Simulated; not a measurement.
# Charge state 0 of Zn_Al in AlN (P6_3mc)

One charge state (0) of a substitutional impurity in AlN (P6_3mc), run in a cell of 72 host atoms with 1 Al taken out and 1 Zn put in.

Method: plane-wave PAW DFT, r2SCAN; relaxation and single points of a defect supercell.

## (1) Starting point

The cell holds 72 atoms: 35 Al, 36 N and 1 Zn. Its edges and angles: a = 9.320 Å, b = 9.320 Å, c = 9.956 Å, α = 90.0°, β = 90.0°, γ = 120.0°. It derives from AlN (space group P6_3mc). Nearest the centre at fractional (0.444, 0.556, 0.500): Zn34 at 0.00 Å, N11 at 1.89 Å, N43 at 1.89 Å, N35 at 1.89 Å, N40 at 1.90 Å, Al9 at 3.07 Å, Al13 at 3.07 Å, Al41 at 3.07 Å.

As a file:

```xyz
72
Lattice="9.3196 0.0000 0.0000 -4.6598 8.0710 0.0000 0.0000 0.0000 9.9565" Properties=species:S:1:pos:R:3 pbc="T T T"
Al    1.5533    0.8968    2.4852
Al    0.0000    1.7936    4.9743
N     1.5533    0.8968    4.3848
N     0.0000    1.7936    1.8957
Al    1.5533    0.8968    7.4634
Al    0.0000    1.7936    9.9525
N     1.5533    0.8968    9.3631
N     0.0000    1.7936    6.8739
Al    0.0000    3.5871    2.4852
Al   -1.5533    4.4839    4.9743
N     0.0000    3.5871    4.3848
N    -1.5533    4.4839    1.8957
Al    0.0000    3.5871    7.4634
Al   -1.5533    4.4839    9.9525
N     0.0000    3.5871    9.3631
N    -1.5533    4.4839    6.8739
Al   -1.5533    6.2774    2.4852
Al   -3.1065    7.1742    4.9743
N    -1.5533    6.2774    4.3848
N    -3.1065    7.1742    1.8957
Al   -1.5533    6.2774    7.4634
Al   -3.1065    7.1742    9.9525
N    -1.5533    6.2774    9.3631
N    -3.1065    7.1742    6.8739
Al    4.6598    0.8968    2.4852
Al    3.1065    1.7936    4.9743
N     4.6598    0.8968    4.3848
N     3.1065    1.7936    1.8957
Al    4.6598    0.8968    7.4634
Al    3.1065    1.7936    9.9525
N     4.6598    0.8968    9.3631
N     3.1065    1.7936    6.8739
Al    3.1065    3.5871    2.4852
Zn    1.5533    4.4839    4.9743
N     3.1065    3.5871    4.3848
N     1.5533    4.4839    1.8957
Al    3.1065    3.5871    7.4634
Al    1.5533    4.4839    9.9525
N     3.1065    3.5871    9.3631
N     1.5533    4.4839    6.8739
Al    1.5533    6.2774    2.4852
Al    0.0000    7.1742    4.9743
N     1.5533    6.2774    4.3848
N     0.0000    7.1742    1.8957
Al    1.5533    6.2774    7.4634
Al    0.0000    7.1742    9.9525
N     1.5533    6.2774    9.3631
N     0.0000    7.1742    6.8739
Al    7.7663    0.8968    2.4852
Al    6.2130    1.7936    4.9743
N     7.7663    0.8968    4.3848
N     6.2130    1.7936    1.8957
Al    7.7663    0.8968    7.4634
Al    6.2130    1.7936    9.9525
N     7.7663    0.8968    9.3631
N     6.2130    1.7936    6.8739
Al    6.2130    3.5871    2.4852
Al    4.6598    4.4839    4.9743
N     6.2130    3.5871    4.3848
N     4.6598    4.4839    1.8957
Al    6.2130    3.5871    7.4634
Al    4.6598    4.4839    9.9525
N     6.2130    3.5871    9.3631
N     4.6598    4.4839    6.8739
Al    4.6598    6.2774    2.4852
Al    3.1065    7.1742    4.9743
N     4.6598    6.2774    4.3848
N     3.1065    7.1742    1.8957
Al    4.6598    6.2774    7.4634
Al    3.1065    7.1742    9.9525
N     4.6598    6.2774    9.3631
N     3.1065    7.1742    6.8739
```

The host's dielectric constants go in as inputs: (4.49, 4.49, 4.72) for the electrons alone, (8.15, 8.15, 9.65) with the ions, computed on the host (DFPT, PBEsol, on the r2SCAN cell), and a cell off the functional's own equilibrium shifts the ionic part.

The cell's shortest repeat is 9.3 Å.

Spin is on, and the cell's moment is fixed at 1 μB.

## (2) Relaxation, r2SCAN

Random displacements of about 0.05 Å break the site symmetry at the start, so that the relaxation can reach a distorted minimum if there is one. Forces are taken at one point at (¼, ¼, ¼). The electron count is odd, so at least one spin is unpaired; this run locks the moment at 1 μB.

q0_M1.relax/input.yaml reads:

```yaml
crystal:
  lattice:
    - [3.10652185, 3.0e-08, 0.0]
    - [-1.55326095, 2.69032682, 0.0]
    - [0.0, 0.0, 4.97823886]
  atoms:
    - { symbol: Al, position: [0.66666667, 0.33333333, 0.49920333] }
    - { symbol: Al, position: [0.33333333, 0.66666667, 0.99920333] }
    - { symbol: "N", position: [0.66666667, 0.33333333, 0.88079667] }
    - { symbol: "N", position: [0.33333333, 0.66666667, 0.38079667] }
  supercell: [3, 3, 2]
  defects: [{ substitution: { at: 33, symbol: Zn } }]
basis:
  ecutwfc: 500
  xc_grid: 2
hamiltonian:
  xc: r2scan
  pseudopotentials: { kind: paw, paw: { folder: soft_1 } }
kpoints:
  mp_grid: { grid: [1, 1, 1], shift: [0.25, 0.25, 0.25] }
magnetization:
  spin_polarized: true
  initial_magnetization: 1
  spin_locking: { lock_magnetization: hard }
scf:
  occupations: { method: fixed }
  max_iter: 100
output:
  forces: true
  charged_corrections: { epsilon: [4.49, 4.49, 4.72], static_epsilon: [8.15, 8.15, 9.65] }
relax:
  f_tol: 0.02
  max_steps: 80
  random_displacement: { amplitude: 0.05, seed: 8898 }
checkpoint:
  write: "../q0_M1.relax.run"
  compress: false
  write_wavefunctions: true
  write_every: 100000
```

Run with:

```
$ dft run input.yaml --threads 4 --pin off --max-ram 7536MiB --backend cpu --events-out ev --progress --plain --runs-dir out
```

Numbers of over 12 decimals in the logs are rounded to 6 here.

What it wrote:

```text
[... repeated set-up lines and file paths are left out, and long positions are rounded to six places ...]
Warning: This run holds its total moment fixed (magnetization.spin_locking.lock_magnetization: hard) and mixes its density by anderson or broyden (scf.mixing.algorithm, typed or taken by auto). [...]
Engine: dft, aarch64-unknown-linux-gnu
Pseudopotentials: kind: paw
Pseudopotential: Al, paw, valence charge 3, recommended cutoff 500 eV (meta_gga), soft_1/Al.paw
Pseudopotential: N, paw, valence charge 5, recommended cutoff 500 eV (meta_gga), soft_1/N.paw
Pseudopotential: Zn, paw, valence charge 12, recommended cutoff 500 eV (meta_gga), soft_1/Zn.paw
Functional definition: r2SCAN
  parameter k0 = 0.174
  parameter k1 = 0.065
  parameter a1 = 4.9479
  exchange = r2scan_x(k0 = k0, k1 = k1, a1 = a1)
  correlation = r2scan_c
Crystal: 72 atoms, lattice volume = 748.907 Å³
Basis set: ecut = 500 eV, 18913 PW (Γ), exchange–correlation on 144×144×150 points (8 copies of the dense FFT grid, shifted against one another)
Bands: 221, of which v1, the nominal top of the filled ones, is band 149 counted from 1 (148 counted from 0)
Symmetry: 1 space group operations
k-points: 1
Non-local potential: Al, projectors of the file, l = 0: 2, l = 1: 2, l = 2: 1
Non-local potential: N, projectors of the file, l = 0: 2, l = 1: 2, l = 2: 1
Non-local potential: Zn, projectors of the file, l = 0: 2, l = 1: 2, l = 2: 3, l = 3: 1
PAW form: soft (Blöchl's): semilocal exchange-correlation on the pseudo side does not see the compensation charge
PAW frozen core: Al, regenerated for the run's functional (the file was generated under x = pbe(κ = 0.804, μ = 0.219515), c = pbe(β = 0.066725))
PAW frozen core: N, regenerated for the run's functional (the file was generated under x = pbe(κ = 0.804, μ = 0.219515), c = pbe(β = 0.066725))
PAW frozen core: Zn, regenerated for the run's functional (the file was generated under x = pbe(κ = 0.804, μ = 0.219515), c = pbe(β = 0.066725))
PAW one-centre angular grid: Al, 302 points (default); XC on 160 Gauss nodes
PAW one-centre angular grid: N, 302 points (default); XC on 160 Gauss nodes
PAW one-centre angular grid: Zn, 590 points (default); XC on 160 Gauss nodes
Initial density: superposition of atomic densities (chi_scale 0.1, normalization cell, long waves kept (reshape's long-wave potential 0.29 eV rms))
Starting moments: Σ|m| = 1 μB on 72 of 72 sites
Initial wavefunctions: pseudopotential atomic-orbital guess
Functional: x = r2scan, c = r2scan; τ floored in thin density (d = 2e-4 eV/Å³)
SCF iter   1: F=—  HF=-36240.462932 eV  |F-HF|=—  |Δ(HF+E_count)|=         —  Δρ=6.79e-2 (↑6.79e-2 ↓6.67e-2)  dr2=1.66e2  dr2_τ=4.73e0  dr2_m=3.63e-2  M=1.000 μB ∫|m|=1.002 μB  β_m=1.20  ethr=3.10e-3  ⟨swp⟩=5.0  Hψ=1426  notcnv=0  defer=136
preconditioner: auto → Resta (q_TF=auto, 2.339 Å⁻¹)  ε∞=3.3  [insulator: Δε(μ)=0.117 eV  Ē_g=15.262 eV  n_scr=162 (ndim 8)  ℏωp=23.4 eV  f_vac=0.000  ε∞_Penn≈3.3]
spin=Collinear: Resta preconditioning applied to the charge; magnetization (m = ρ↑ − ρ↓) channel mixes plain (no charge-response kernel on spin).
SCF iter   2: F=—  HF=-36207.677011 eV  |F-HF|=—  |Δ(HF+E_count)|=    3.28e1  Δρ=3.52e-2 (↑3.50e-2 ↓3.52e-2)  dr2=4.48e1  dr2_τ=3.72e-1  dr2_m=1.06e-1  M=1.000 μB ∫|m|=1.191 μB  β_m=1.20  ethr=3.10e-3  ⟨swp⟩=3.0  Hψ=773  notcnv=0  defer=139  κ⁻¹=1.0e0(r=1)
SCF iter   3: F=—  HF=-36203.352205 eV  |F-HF|=—  |Δ(HF+E_count)|=    4.32e0  Δρ=1.79e-2 (↑1.79e-2 ↓1.76e-2)  dr2=6.01e0  dr2_τ=6.73e-2  dr2_m=3.55e-2  M=1.000 μB ∫|m|=1.214 μB  β_m=1.20  ethr=3.10e-3  ⟨swp⟩=2.5  Hψ=764  notcnv=0  defer=137  κ⁻¹=7.4e-2(r=2)
SCF iter   4: F=—  HF=-36204.099096 eV  |F-HF|=—  |Δ(HF+E_count)|=   7.47e-1  Δρ=1.20e-2 (↑1.19e-2 ↓1.20e-2)  dr2=2.15e0  dr2_τ=3.15e-2  dr2_m=5.81e-3  M=1.000 μB ∫|m|=1.172 μB  β_m=1.20  ethr=2.02e-3  ⟨swp⟩=3.0  Hψ=536  notcnv=0  defer=139  κ⁻¹=8.2e-3(r=3)
SCF iter   5: F=—  HF=-36204.278015 eV  |F-HF|=—  |Δ(HF+E_count)|=   1.79e-1  Δρ=4.30e-3 (↑3.50e-3 ↓4.30e-3)  dr2=2.76e-1  dr2_τ=4.13e-3  dr2_m=1.05e-2  M=1.000 μB ∫|m|=1.168 μB  β_m=1.20  ethr=7.24e-4  ⟨swp⟩=2.0  Hψ=314  notcnv=0  defer=139  κ⁻¹=2.4e-3(r=4)
SCF iter   6: F=—  HF=-36204.305061 eV  |F-HF|=—  |Δ(HF+E_count)|=   2.70e-2  Δρ=2.04e-3 (↑1.87e-3 ↓2.04e-3)  dr2=8.38e-2  dr2_τ=7.22e-4  dr2_m=6.86e-4  M=1.000 μB ∫|m|=1.162 μB  β_m=1.20  ethr=9.29e-5  ⟨swp⟩=2.5  Hψ=611  notcnv=0  defer=141  κ⁻¹=6.9e-4(r=5)
SCF iter   7: F=—  HF=-36204.315926 eV  |F-HF|=—  |Δ(HF+E_count)|=   1.09e-2  Δρ=1.51e-3 (↑1.10e-3 ↓1.51e-3)  dr2=2.50e-2  dr2_τ=7.07e-4  dr2_m=5.44e-3  M=1.000 μB ∫|m|=1.153 μB  β_m=1.20  ethr=2.82e-5  ⟨swp⟩=3.5  Hψ=563  notcnv=0  defer=141  κ⁻¹=2.4e-4(r=6)
SCF iter   8: F=—  HF=-36204.323264 eV  |F-HF|=—  |Δ(HF+E_count)|=   7.34e-3  Δρ=1.20e-3 (↑6.96e-4 ↓1.20e-3)  dr2=1.80e-2  dr2_τ=3.09e-4  dr2_m=2.34e-3  M=1.000 μB ∫|m|=1.158 μB  β_m=1.20  ethr=8.42e-6  ⟨swp⟩=2.5  Hψ=597  notcnv=0  defer=141  κ⁻¹=5.2e-5(r=7)
SCF iter   9: F=—  HF=-36204.324514 eV  |F-HF|=—  |Δ(HF+E_count)|=   1.25e-3  Δρ=5.25e-4 (↑5.24e-4 ↓5.25e-4)  dr2=4.40e-3  dr2_τ=7.12e-5  dr2_m=8.77e-5  M=1.000 μB ∫|m|=1.162 μB  β_m=1.20  ethr=6.07e-6  ⟨swp⟩=3.0  Hψ=602  notcnv=0  defer=141  κ⁻¹=1.7e-5(r=8)
SCF iter  10: F=—  HF=-36204.324117 eV  |F-HF|=—  |Δ(HF+E_count)|=   3.97e-4  Δρ=3.25e-4 (↑3.06e-4 ↓3.25e-4)  dr2=1.58e-3  dr2_τ=2.56e-5  dr2_m=1.35e-5  M=1.000 μB ∫|m|=1.161 μB  β_m=1.20  ethr=1.48e-6  ⟨swp⟩=2.0  Hψ=559  notcnv=0  defer=141  κ⁻¹=1.5e-5(r=8)
SCF iter  11: F=—  HF=-36204.324225 eV  |F-HF|=—  |Δ(HF+E_count)|=   1.08e-4  Δρ=1.83e-4 (↑1.10e-4 ↓1.83e-4)  dr2=3.84e-4  dr2_τ=9.61e-6  dr2_m=6.08e-5  M=1.000 μB ∫|m|=1.161 μB  β_m=1.20  ethr=5.33e-7  ⟨swp⟩=2.0  Hψ=570  notcnv=0  defer=141  κ⁻¹=8.4e-5(r=8)
SCF iter  12: F=—  HF=-36204.324300 eV  |F-HF|=—  |Δ(HF+E_count)|=   7.55e-5  Δρ=1.26e-4 (↑8.09e-5 ↓1.26e-4)  dr2=2.42e-4  dr2_τ=2.99e-6  dr2_m=1.65e-5  M=1.000 μB ∫|m|=1.161 μB  β_m=1.20  ethr=1.29e-7  ⟨swp⟩=2.0  Hψ=569  notcnv=0  defer=141  κ⁻¹=2.6e-5(r=8)
SCF iter  13: F=—  HF=-36204.324326 eV  |F-HF|=—  |Δ(HF+E_count)|=   2.54e-5  Δρ=7.66e-5 (↑5.24e-5 ↓7.66e-5)  dr2=7.76e-5  dr2_τ=1.46e-6  dr2_m=7.96e-6  M=1.000 μB ∫|m|=1.161 μB  β_m=1.20  ethr=8.16e-8  ⟨swp⟩=2.0  Hψ=573  notcnv=0  defer=141  κ⁻¹=1.1e-4(r=8)
SCF iter  14: F=—  HF=-36204.324349 eV  |F-HF|=—  |Δ(HF+E_count)|=   2.33e-5  Δρ=4.13e-5 (↑2.88e-5 ↓4.13e-5)  dr2=2.65e-5  dr2_τ=3.43e-7  dr2_m=2.34e-6  M=1.000 μB ∫|m|=1.161 μB  β_m=1.20  ethr=2.61e-8  ⟨swp⟩=2.0  Hψ=571  notcnv=0  defer=141  κ⁻¹=7.0e-5(r=8)
[...]
SCF iter   1: F=—  HF=-36206.863645 eV  |F-HF|=—  |Δ(HF+E_count)|=         —  Δρ=3.46e-4 (↑3.19e-4 ↓3.46e-4)  dr2=2.34e-3  dr2_τ=2.20e-3  dr2_m=1.32e-4  M=1.000 μB ∫|m|=1.180 μB  β_m=1.20  ethr=6.15e-6  ⟨swp⟩=5.0  Hψ=868  notcnv=0  defer=141
SCF iter   2: F=—  HF=-36206.864016 eV  |F-HF|=—  |Δ(HF+E_count)|=   3.71e-4  Δρ=2.43e-4 (↑2.21e-4 ↓2.43e-4)  dr2=1.35e-3  dr2_τ=3.34e-6  dr2_m=5.13e-6  M=1.000 μB ∫|m|=1.180 μB  β_m=1.20  ethr=7.89e-7  ⟨swp⟩=2.0  Hψ=707  notcnv=0  defer=140  κ⁻¹=1.0e0(r=1)
SCF iter   3: F=—  HF=-36206.863751 eV  |F-HF|=—  |Δ(HF+E_count)|=   2.65e-4  Δρ=1.33e-4 (↑1.33e-4 ↓1.22e-4)  dr2=3.70e-4  dr2_τ=2.27e-6  dr2_m=2.38e-6  M=1.000 μB ∫|m|=1.180 μB  β_m=1.20  ethr=4.56e-7  ⟨swp⟩=3.0  Hψ=587  notcnv=0  defer=128  κ⁻¹=1.4e-1(r=2)
SCF iter   4: F=—  HF=-36206.863719 eV  |F-HF|=—  |Δ(HF+E_count)|=   3.18e-5  Δρ=5.03e-5 (↑4.69e-5 ↓5.03e-5)  dr2=4.86e-5  dr2_τ=4.85e-7  dr2_m=1.21e-6  M=1.000 μB ∫|m|=1.180 μB  β_m=1.20  ethr=1.24e-7  ⟨swp⟩=2.0  Hψ=544  notcnv=0  defer=128  κ⁻¹=1.0e-2(r=3)
SCF iter   5: F=—  HF=-36206.863208 eV  |F-HF|=—  |Δ(HF+E_count)|=   5.11e-4  Δρ=2.26e-5 (↑2.26e-5 ↓2.19e-5)  dr2=7.42e-6  dr2_τ=1.17e-7  dr2_m=3.52e-7  M=1.000 μB ∫|m|=1.180 μB  β_m=1.20  ethr=1.64e-8  ⟨swp⟩=2.0  Hψ=578  notcnv=0  defer=128  κ⁻¹=3.2e-3(r=4)
SCF iter   6: F=—  HF=-36206.863211 eV  |F-HF|=—  |Δ(HF+E_count)|=   2.42e-6  Δρ=1.41e-5 (↑1.40e-5 ↓1.41e-5)  dr2=2.91e-6  dr2_τ=3.31e-8  dr2_m=6.16e-8  M=1.000 μB ∫|m|=1.180 μB  β_m=1.20  ethr=2.50e-9  ⟨swp⟩=2.0  Hψ=543  notcnv=0  defer=128  κ⁻¹=4.8e-4(r=5)
SCF iter   7: F=—  HF=-36206.863211 eV  |F-HF|=—  |Δ(HF+E_count)|=   9.82e-7  Δρ=6.69e-6 (↑6.28e-6 ↓6.69e-6)  dr2=6.09e-7  dr2_τ=9.50e-9  dr2_m=2.69e-8  M=1.000 μB ∫|m|=1.180 μB  β_m=1.20  ethr=9.81e-10  ⟨swp⟩=2.0  Hψ=583  notcnv=0  defer=128  κ⁻¹=1.2e-4(r=6)
SCF iter   8: F=—  HF=-36206.863212 eV  |F-HF|=—  |Δ(HF+E_count)|=   2.92e-7  Δρ=1.64e-6 (↑1.61e-6 ↓1.64e-6)  dr2=3.33e-8  dr2_τ=6.56e-10  dr2_m=1.66e-9  M=1.000 μB ∫|m|=1.180 μB  β_m=1.20  ethr=3.37e-11  ⟨swp⟩=2.0  Hψ=1319  notcnv=0  κ⁻¹=1.1e-5(r=7)
SCF iter   9: F=-36206.863212 eV  HF=-36206.863212 eV  |F-HF|=1.24e-8  |Δ(HF+E_count)|=   2.51e-8  Δρ=9.59e-7 (↑9.44e-7 ↓9.59e-7)  dr2=1.16e-8  dr2_τ=1.88e-10  dr2_m=2.05e-10  M=1.000 μB ∫|m|=1.180 μB  ethr=1.12e-11  ⟨swp⟩=3.5  Hψ=986  notcnv=0
SCF 8 converged in 9 iterations: F = -36206.863212 eV  dr2 = 1.16e-8
relax step   8: F+E_penalty+E_count = -36206.86321182 eV  Δ(F+E_penalty+E_count) = -1.582e-3 eV  max|allowed force component| = 7.252e-3 eV/Å  Δτ_max = 0.0054 Å  (9 SCF iters, accepted)
NSCF: frozen V_eff on 1 k-points
the band table was solved once a step of the walk had ended and its energy, with any forces and stress, was formed, with the checks that follow a solve (2323 applications of the Hamiltonian). They found nothing against the state; [...]
iter 1 solved again at ethr=3.92e-12 eV; its pass at ethr=3.10e-3 eV (dr2=1.16e-8 eV) is discarded
SCF iter   1: F=—  HF=-36206.863212 eV  |F-HF|=—  |Δ(HF+E_count)|=         —  Δρ=9.59e-7 (↑9.44e-7 ↓9.59e-7)  dr2=1.16e-8  dr2_τ=1.88e-10  dr2_m=2.04e-10  M=1.000 μB ∫|m|=1.180 μB  β_m=1.20  ethr=3.92e-12  ⟨swp⟩=1.0  Hψ=1234  notcnv=0
SCF iter   2: F=-36206.863212 eV  HF=-36206.863212 eV  |F-HF|=7.44e-9  |Δ(HF+E_count)|=   6.50e-9  Δρ=6.97e-7 (↑6.90e-7 ↓6.97e-7)  dr2=6.58e-9  dr2_τ=9.10e-11  dr2_m=2.48e-11  M=1.000 μB ∫|m|=1.180 μB  ethr=3.90e-12  ⟨swp⟩=2.0  Hψ=747  notcnv=0
SCF 9 converged in 2 iterations: F = -36206.863212 eV  dr2 = 6.58e-9
NSCF: frozen V_eff on 1 k-points
the band table was solved once a step of the walk had ended and its energy, with any forces and stress, was formed, with the checks that follow a solve (1607 applications of the Hamiltonian). They found nothing against the state; [...]
SCF converged after 2 iterations
Stability not checked: this state was not tested for a lower state beside it, because the mixer in use, unlike msr1, does not test its closes by its own steps (another_mixer; see scf.mixing.algorithm and scf.lower_state_search)
Magnetization: 1.0000 μB (149.0000 up, 148.0000 down)
Absolute magnetization: 1.1865 μB (∫|ρ↑−ρ↓|, with the PAW one-centre terms)
Spin contamination: 0.0053 ħ² per cell (⟨S²⟩ above its minimum at these occupations)
Per-site moments (μB) at R_I (Å): [(1.9116748667685807e-5, 0.778111), (-0.000211492, 0.763587), (0.00163033, 0.778124), [... 69 left out ...]
Free energy (F): -36206.863212 eV
Harris-Foulkes:  -36206.863212 eV  (|F-HF|=7.44e-9)
Internal energy: -36206.863212 eV  (E = F + TS)
E sigma→0 (E₀):  -36206.863212 eV
Fermi energy:    7.037212 (↑ 6.946339, ↓ 7.037212) eV
--- Per-component energies (eV) ---
  E_band       = 439.616846
  E_kinetic    = 5799.153333
  E_local      = -10052.823841  (includes V_loc(G=0)·N_el)
  E_nonlocal   = 2388.949926
  E_hartree    = 3828.007062
  E_xc         = -3500.515102
  E_vxc        = -4262.476488  (∫ρ·V_xc dr)
  E_paw        = -23219.519722  (= ΣΔE_a)
  E_vpaw       = -1316.817146  (= ΣTr[D̂ρ^β])
  E_aug_tail   = 0.000492  (compensation charges beyond the density's cutoff)
  E_vtau       = 227.616885  (kinetic-family band-sum trace: ∫τ·v_τ [+ j·A + Jᵃ·Aᵃ] dr)
  E_ewald      = -11446.764627
  E_core_change = -3.350733  (= ΣΔE_core)
  E_smearing   = -0.000000  (= −TS)
  E_closure    = 0.000000  (closes the sum)
  Σ components = -36206.863212   (vs F -36206.863212, Δ=0.00e0)
--- Forces (eV/Å), atoms counted from 1 ---
  atom   1  Al     0.00128560    -0.00063737     0.00089427
  atom   2  Al    -0.00351699     0.00209795    -0.00099987
  [... 6 atoms left out ...]
  atom   9  Al    -0.00157802    -0.00070676     0.00051324
  [... 1 atom left out ...]
  atom  11  N     -0.00214482    -0.00642108     0.00166246
  [... 1 atom left out ...]
  atom  13  Al    -0.00136326     0.00035054     0.00058641
  [... 20 atoms left out ...]
  atom  34  Zn     0.00403930    -0.00293635     0.00054061
  atom  35  N      0.00171078    -0.00120076    -0.00087439
  [... 1 atom left out ...]
  atom  37  Al    -0.00216887     0.00152328     0.00013114
  [... 2 atoms left out ...]
  atom  40  N      0.00316748    -0.00291055     0.00223075
  atom  41  Al     0.00083747     0.00162039    -0.00122018
  [... 1 atom left out ...]
  atom  43  N      0.00417040     0.00727949     0.00194315
  [... 1 atom left out ...]
  atom  45  Al     0.00014874     0.00226276     0.00105564
  [... 27 atoms left out ...]
  max |Σ_I F_I| component: 4.06e-3 eV/Å
--- Band table (eV) ---
  k-point 0 ↑: bands = ["-8.7549", "-8.4645", "-8.4065", "-8.2841", [... 213 left out ...] "17.8076", "17.8879", "17.9016", "17.9495"]
  k-point 0 ↓: bands = ["-8.7086", "-8.3966", "-8.3722", "-8.2508", [... 213 left out ...] "17.8166", "17.9076", "17.9347", "17.9639"]
--- Relaxed structure (8 steps of the walk, 7 accepted, 0 SCFs on fresh bases) ---
  F+E_penalty+E_count = -36206.86321182 eV   max|allowed force component| = 7.252e-3 eV/Å
  atoms:
    - { symbol: Al, position: [0.222080, 0.111006, 0.250013] }
    - { symbol: Al, position: [0.110036, 0.221192, 0.499646] }
    [... 6 atoms left out ...]
    - { symbol: Al, position: [0.221083, 0.443776, 0.250485] }
    [... 1 atom left out ...]
    - { symbol: N, position: [0.209124, 0.437864, 0.439295] }
    [... 1 atom left out ...]
    - { symbol: Al, position: [0.217161, 0.441925, 0.749467] }
    [... 20 atoms left out ...]
    - { symbol: Zn, position: [0.443887, 0.555627, 0.492596] }
    - { symbol: N, position: [0.561279, 0.438467, 0.439414] }
    [... 1 atom left out ...]
    - { symbol: Al, position: [0.557900, 0.441986, 0.749635] }
    [... 2 atoms left out ...]
    - { symbol: N, position: [0.444609, 0.555620, 0.703943] }
    - { symbol: Al, position: [0.555854, 0.778442, 0.250460] }
    [... 1 atom left out ...]
    - { symbol: N, position: [0.561894, 0.790653, 0.439519] }
    [... 1 atom left out ...]
    - { symbol: Al, position: [0.557981, 0.782749, 0.749760] }
    [... 27 atoms left out ...]
```

Run time: 5 min. Hardware: 4 threads of Arm Neoverse V1, shared host; peak memory 2.7 GiB.

Relaxation path:

```
step  energy less that of the first step (eV)  largest force component (eV/Å)
   1                                   0.0000                          3.0416
   2                                  -1.7263                          1.5571
   3                                  -2.4223                          0.7181
   4                                  -2.5051                          0.5917
   5                                  -2.5367                          0.1072
   6                                  -2.5373                          0.0717
   7                                  -2.5366                          0.0758
   8                                  -2.5389                          0.0073
```

Relaxation step 7 was tried and not accepted.

The atoms that moved most (Å, from the sites as typed, ahead of the random displacement, the mean shift of all atoms taken out):

```
atom      dx      dy      dz  length
 N40   0.002   0.001   0.133   0.133
 N11  -0.090  -0.053  -0.013   0.105
 N43   0.000   0.104  -0.011   0.105
 N35   0.082  -0.048  -0.012   0.096
Zn34  -0.004   0.001  -0.072   0.072
Al45   0.001   0.041  -0.001   0.041
Al13  -0.034  -0.020  -0.003   0.040
Al37   0.034  -0.019  -0.002   0.040
```

The largest force component ends at 0.0073 eV/Å, within the tolerance of 0.02 eV/Å. The energy fell by 2.54 eV, counted from the randomly displaced start.

Neighbours of Zn34 at the end:

```
atom  distance (Å)
 N35         1.966
 N11         1.968
 N43         1.969
 N40         2.104
 N36         3.002
 Al9         3.007
Al41         3.008
Al33         3.011
```

[end of part 1 of 2]

[Logs are printed without paths, hosts, clocks, repeated set-up lines and the standing remarks that a program may print on its own settings, such as how far it seeks lower states.]

[Hosts, paths, dates, database ids (printed as entryN), source tags and the programs' standing remarks are cut or masked in the printed files.]

[A defect's name tells the site on which it was built; relaxed atoms can leave that site.]

[For some hosts the program warned that the k-mesh of the response run may be too coarse for force constants and the static dielectric constant; such warnings are not shown here.]
